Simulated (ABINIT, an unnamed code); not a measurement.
## NbC (Niobocarbide): vibrational entropy S against temperature, fitted and tested on a withheld row

System: NbC (Niobocarbide), 1 Nb and 1 C in the cell, space group Fm-3m. Cell as run: a = 3.172, b = 3.172, c = 3.172 Å, angles 60.0, 60.0, 60.0°, 2 atoms.

Method: DFT PBE, scalar-relativistic, plane waves, PseudoDojo norm-conserving pseudopotentials (ABINIT 10.8.3). Settings shared by all rows: cutoff 37 Ha, 12×12×12 k-mesh, nonlocal form Legendre, Gaussian occupations, smearing width 0.01 Ha, 4×4×4 q-mesh, DOS mesh 17×17×17. The electron-phonon coupling of NbC (Niobocarbide) is intermediate, λ = 0.95 with ω_log = 292 K, which gives an estimated Tc of 16 K at μ* = 0.13; the meshes were not tested. The base run prints -0.57 GPa, mostly the error of a finite basis; the relaxation, with a smoothed and higher cutoff, had brought the cell to rest. λ is 0.95 by tetrahedra on the dense mesh and 0.83 by the unnamed code's sums without a broadening; neither is converged in the meshes. The cutoff lies under the value recommended for these files.

Harmonic thermodynamic functions per atom, summed over the density of states scaled to three modes an atom; melting is ignored.

The table, with one value held back:

```tsv
temperature (K)	vibrational entropy S (J/mol-atom/K)
0	0.00
50	0.67
100	4.09
200	11.72
300	18.50
400	?
500	29.06
600	33.19
700	36.77
800	39.93
900	42.75
1000	45.29
```

Q: What vibrational entropy S should the row at temperature = 400 K hold? Fit a suitable law to the other rows.

**Law.** At high temperature the harmonic entropy is S = 3R [ln(T/θ₀) + 1] + b/T², with kθ₀ the geometric mean of ħω, so S − 3R ln T is a straight line in 1/T² (3R = 24.943 J/(mol K), T in K). Only rows from 300 K up are used. In symbols, S − 3R ln T = c0 + c1 (10⁴/T²), with vibrational entropy S in J/mol-atom/K.

**Fit.** Least squares on 7 rows: the means are 0.0338953 for 10⁴/T² and -126.211 for S − 3R ln T; the sums about the means are Sxx = 0.00758787 and Sxy = 0.24207. So c1 = Sxy/Sxx = 31.9022 and c0 = -126.211 − c1 × 0.0338953 = -127.292.

```tsv
temperature (K)	10⁴/T²	S − 3R ln T	computed	fit	computed − fit
300	0.11111	-123.7717	18.50	18.524	-0.024
500	0.04	-125.9535	29.06	28.998	0.062
600	0.027778	-126.3712	33.19	33.155	0.035
700	0.020408	-126.6362	36.77	36.765	0.005
800	0.015625	-126.8069	39.93	39.943	-0.013
900	0.012346	-126.9249	42.75	42.777	-0.027
1000	0.01	-127.0129	45.29	45.330	-0.040
```

The intercept is 3R (1 − ln θ₀), so θ₀ = exp(1 − c0/3R) = 447 K, or 311 cm⁻¹.

**Prediction.** At temperature = 400 K, 10⁴/T² = 0.0625, the fit gives S − 3R ln T = -125.2981, so the law predicts 24.149 J/mol-atom/K. The computed value is 24.23 J/mol-atom/K, 0.081 above the prediction (0.3 % of it). The row lies between fitted rows, so this is an interpolation.

Wall times in the study that this comes from, which may hold more runs than are used here (ABINIT, PBE, NbC, 2 atoms, k-mesh 12×12×12, cutoff 37 Ha), on shared hosts:

| run | q-mesh | hardware | wall time |
| --- | --- | --- | --- |
| single point | – | 16 MPI ranks of Arm Neoverse V2 | 6.7 s |
| phonons by linear response | 4×4×4 | 16 MPI ranks of Arm Neoverse V2 | 32 min |
| phonon density of states | 4×4×4 | 1 thread of Arm Neoverse V2 | 0.95 s |

Each time is that of one step. Some steps read the files of earlier runs, which need not all be listed here.

[Host names and launcher messages were left out of these logs when they were recorded.]

[Logs are printed without paths, hosts, clocks, repeated set-up lines and the standing remarks that a program may print on its own settings, such as how far it seeks lower states.]

[Hosts, paths, dates, database ids (printed as entryN), source tags and the programs' standing remarks are cut or masked in the printed files.]
